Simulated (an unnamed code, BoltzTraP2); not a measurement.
# Band extrema and thermoelectric coefficients of SrO, part 2 of 4

Aim: where do the bands of SrO have their extrema, how heavy are electrons and holes, and what Seebeck coefficient follows?

unnamed code; DFT LDA, scalar-relativistic, plane waves, PAW.

So far, gap on the ground-state mesh (eV): step 2 (a first look on a coarse mesh) 2.46; step 3 (relaxing cell and atoms, k-mesh 9×9×6, smearing width 0.02 eV) 2.64. The relaxed cell has a = 4.189, c = 5.050 Å (conventional setting).

## (5) Band mesh and path

A mesh of 18×18×12 points at fixed density shows where the extrema lie and feeds the interpolation.

The input, input.yaml:

```yaml
crystal:
  lattice:
    - [4.1891878002, 0.0, 0.0]
    - [-2.0945939001, 3.6279430562, 0.0]
    - [0.0, 0.0, 5.0495273071]
  atoms:
    - { symbol: Sr, position: [0.3333333333, 0.6666666667, 0.9375] }
    - { symbol: Sr, position: [0.6666666667, 0.3333333333, 0.4375] }
    - { symbol: O, position: [0.3333333333, 0.6666666667, 0.4375] }
    - { symbol: O, position: [0.6666666667, 0.3333333333, 0.9375] }
kpoints:
  mp_grid: { grid: [9, 9, 6] }
  band_path:
    path:
      - [[0.0, 0.0, 0.0], [0.5, 0.0, 0.0], [0.33333333, 0.33333333, 0.0], [0.0, 0.0, 0.0], [0.0, 0.0, 0.5], [0.5, 0.0, 0.5], [0.33333333, 0.33333333, 0.5], [0.0, 0.0, 0.5]]
      - [[0.5, 0.0, 0.5], [0.5, 0.0, 0.0]]
      - [[0.33333333, 0.33333333, 0.5], [0.33333333, 0.33333333, 0.0]]
    npoints: 8
hamiltonian:
  xc: lda
scf:
  occupations: { method: gaussian, width: 0.01 }
  n_extra_bands: 10
output:
  eigenvalues: true
  boltztrap: { nscf_kmesh: [18, 18, 12] }
checkpoint:
  read: start.run
  write: ck
  compress: false
  write_wavefunctions: false
  write_every: 100000
```

Started as:

```console
$ dft run input.yaml --threads 2 --pin off --max-ram 5120MiB --backend cpu --events-out ev --progress --plain --runs-dir out
```

Numbers of over 12 decimals in the logs are rounded to 6 here.

Output:

```text
[...]
Crystal: 4 atoms, lattice volume = 76.743 Å³
Basis set: ecut = 420 eV, 1475 PW (Γ)
Bands: 26, of which v1, the nominal top of the filled ones, is band 16 counted from 1 (15 counted from 0)
Symmetry: 24 space group operations
[...]
k-points: 48 of 486
[...]
SCF iter   3: F=-8005.283765 eV  HF=-8005.283765 eV  |F-HF|=6.09e-11  |Δ(HF+E_count)|=  1.56e-10  Δρ=3.59e-7  dr2=8.20e-11  ethr=1.95e-12  ⟨swp⟩=1.0  Hψ=2902  notcnv=0
SCF 1 converged in 3 iterations: F = -8005.283765 eV  dr2 = 8.20e-11
[...]
NSCF: frozen V_eff on 75 k-points
[...]
SCF converged after 3 iterations
Free energy (F): -8005.283765 eV
[...]
Internal energy: -8005.283765 eV  (E = F + TS)
E sigma→0 (E₀):  -8005.283765 eV
Fermi energy:    7.460641 eV
[...]
--- Band table (eV; the first three rows and the last of 48) ---
  k-point 0: bands = [... 12 lower, 5.2264, 5.2264, 5.9477, 6.1420, 8.7792, 12.3208, 12.3208, 13.5232, ... 6 higher]
  k-point 1: bands = [... 12 lower, 5.1770, 5.1770, 5.6748, 5.7155, 9.0712, 12.6271, 12.6271, 12.7208, ... 6 higher]
  k-point 2: bands = [... 12 lower, 5.0496, 5.0656, 5.0656, 5.1282, 9.6907, 11.5437, 13.4083, 13.4083, ... 6 higher]
  k-point 47: bands = [... 12 lower, 5.2139, 5.2139, 5.8022, 5.8022, 10.4501, 10.4501, 13.8877, 13.8877, ... 6 higher]
```

The job ended after 5.9 s (2 threads of Intel Xeon 6975P-C (Granite Rapids), shared host; peak memory 0.5 GiB; 12 s of CPU time).

The electronic bands at the labelled points (eV, zero at the Fermi level of the run; v1 is the highest filled band, c1 the lowest empty one):

```
    point     v4     v3     v2     v1    c1    c2    c3    c4
        Γ  -2.23  -2.23  -1.51  -1.32  1.32  4.86  4.86  6.06
  halfway  -2.07  -1.92  -1.58  -1.46  2.73  4.18  4.20  5.89
        M  -1.64  -1.61  -1.60  -1.59  2.95  3.47  3.73  6.14
  halfway  -1.63  -1.62  -1.61  -1.47  2.59  2.60  5.00  6.27
        K  -1.64  -1.63  -1.63  -1.35  2.24  2.27  6.15  6.26
  halfway  -1.92  -1.85  -1.59  -1.50  2.92  3.42  4.94  5.65
        Γ  -2.23  -2.23  -1.51  -1.32  1.32  4.86  4.86  6.06
  halfway  -2.34  -2.34  -2.10  -2.06  1.89  4.66  5.52  5.52
        A  -2.49  -2.49  -2.49  -2.49  3.05  3.05  6.78  6.78
  halfway  -2.37  -2.37  -2.13  -2.13  3.90  3.90  6.50  6.50
        L  -2.29  -2.29  -1.73  -1.73  3.61  3.61  6.24  6.24
  halfway  -2.27  -2.27  -1.70  -1.70  3.28  3.28  6.45  6.45
        H  -2.25  -2.25  -1.66  -1.66  2.99  2.99  6.43  6.43
  halfway  -2.36  -2.36  -2.03  -2.03  3.88  3.88  6.45  6.45
        A  -2.49  -2.49  -2.49  -2.49  3.05  3.05  6.78  6.78
jump to L  -2.29  -2.29  -1.73  -1.73  3.61  3.61  6.24  6.24
  halfway  -2.09  -2.03  -1.67  -1.67  3.15  3.71  4.46  6.52
        M  -1.64  -1.61  -1.60  -1.59  2.95  3.47  3.73  6.14
jump to H  -2.25  -2.25  -1.66  -1.66  2.99  2.99  6.43  6.43
  halfway  -2.07  -2.07  -1.66  -1.50  2.50  2.77  5.78  6.54
        K  -1.64  -1.63  -1.63  -1.35  2.24  2.27  6.15  6.26
```

On this path the gap is direct, 2.64 eV, with the valence top at Γ and the conduction bottom at Γ.

## (6) Curvature at the band edges

Central differences along 13 directions give the curvature at each extremum. Two step lengths are used, which the caption names.

input.yaml, the sections that differ from step 5:

```yaml
kpoints:
  mp_grid: { grid: [9, 9, 6] }
output:
  eigenvalues: true
  eigenstates:
    kpoints:
      - [0.0, 0.0, 0.0]
      - [0.00533384, -0.00266692, 0.0]
      - [0.0, 0.004619241, 0.0]
      - [0.0, 0.0, 0.006429258]
      - [0.003771594, 0.001380499, 0.0]
      - [0.003771594, -0.005152093, 0.0]
      - [0.003771594, -0.001885797, 0.004546172]
      - [0.003771594, -0.001885797, -0.004546172]
      [... 204 more points cut here ...]
# crystal, hamiltonian, scf, checkpoint: as in step 5
```

Output:

```text
[...]
Crystal: 4 atoms, lattice volume = 76.743 Å³
Basis set: ecut = 420 eV, 1475 PW (Γ)
Bands: 26, of which v1, the nominal top of the filled ones, is band 16 counted from 1 (15 counted from 0)
Symmetry: 24 space group operations
[...]
k-points: 48 of 486
[...]
SCF iter   3: F=-8005.283765 eV  HF=-8005.283765 eV  |F-HF|=6.09e-11  |Δ(HF+E_count)|=  1.56e-10  Δρ=3.59e-7  dr2=8.20e-11  ethr=1.95e-12  ⟨swp⟩=1.0  Hψ=2902  notcnv=0
SCF 1 converged in 3 iterations: F = -8005.283765 eV  dr2 = 8.20e-11
[...]
SCF converged after 3 iterations
Free energy (F): -8005.283765 eV
[...]
Internal energy: -8005.283765 eV  (E = F + TS)
E sigma→0 (E₀):  -8005.283765 eV
Fermi energy:    7.460641 eV
[...]
--- Band table (eV; the first three rows and the last of 48) ---
  k-point 0: bands = [... 12 lower, 5.2264, 5.2264, 5.9477, 6.1420, 8.7792, 12.3208, 12.3208, 13.5232, ... 6 higher]
  k-point 1: bands = [... 12 lower, 5.1770, 5.1770, 5.6748, 5.7155, 9.0712, 12.6271, 12.6271, 12.7208, ... 6 higher]
  k-point 2: bands = [... 12 lower, 5.0496, 5.0656, 5.0656, 5.1282, 9.6907, 11.5437, 13.4083, 13.4083, ... 6 higher]
  k-point 47: bands = [... 12 lower, 5.2139, 5.2139, 5.8022, 5.8022, 10.4501, 10.4501, 13.8877, 13.8877, ... 6 higher]
```

Elapsed: 4.6 s, on 2 threads; peak memory 0.48 GiB.

This step gave:

```
gap                             : 2.637 eV
least direct gap at the extrema : 2.637 eV
```

Principal masses from central differences at 0.008 and 0.03 1/Å; none where several bands meet, where no mass tensor could be fitted or where the gap at the point is too small for a parabola. Band extrema:

```
      band  point      k1      k2  k3  valleys in the zone  degeneracy  E - E_VBM (eV)  direct gap there (eV)  m1 (m_e)  m2 (m_e)  m3 (m_e)  DOS mass of one valley (m_e)  conductivity mass (m_e)  non-parabolicity (1/eV)
conduction      Γ       0       0   0                    1           1           2.637                  2.637     0.355     0.355     0.474                         0.391                    0.387                        -
conduction      K  0.3333  0.3333   0                    2           1           3.562                  3.597      0.55     0.687     0.687                         0.638                    0.635                        -
   valence      Γ       0       0   0                    1           1               0                  2.637     0.314      3.92      3.92                          1.69                    0.813                        -
   valence      K  0.3333  0.3333   0                    2           1         -0.0346                  3.597      1.61      1.61      1.81                          1.67                     1.67                        -
```

Cartesian directions of the cell. Directional masses, by row:

```
      band  point  branch from the edge  offset from the edge (eV)  m along 100 (m_e)  m along 010 (m_e)  m along 001 (m_e)  m along 110 (m_e)  m along 101 (m_e)  m along 011 (m_e)  m along 111 (m_e)
conduction      Γ                     1                          0              0.355              0.355              0.474              0.355              0.406              0.406              0.387
conduction      K                     1                          0              0.687              0.687               0.55              0.687              0.611              0.611              0.635
conduction      K                     2                     0.0317              0.583              0.583               1.56              0.583              0.853              0.852               0.74
   valence      Γ                     1                          0               3.91               3.91              0.314               3.91              0.582              0.582              0.814
   valence      K                     1                          0               1.61               1.61               1.82               1.61                1.7                1.7               1.67
```

The band alignment (eV, zero at the valence-band maximum):

```
              energy (eV)
conduction Γ         2.64
conduction K         3.56
conduction K         3.59
   valence Γ         0.00
   valence K        -0.04
```

The refined gap is 2.637 eV, within a few meV of the value on the ground-state mesh.

(Continued in part 3 of 4.)

[Launcher and loader lines and one remark on files are left out of these logs.]

[Logs are printed without paths, hosts, clocks, repeated set-up lines and the standing remarks that a program may print on its own settings, such as how far it seeks lower states.]

[Hosts, paths, dates, database ids (printed as entryN), source tags and the programs' standing remarks are cut or masked in the printed files.]
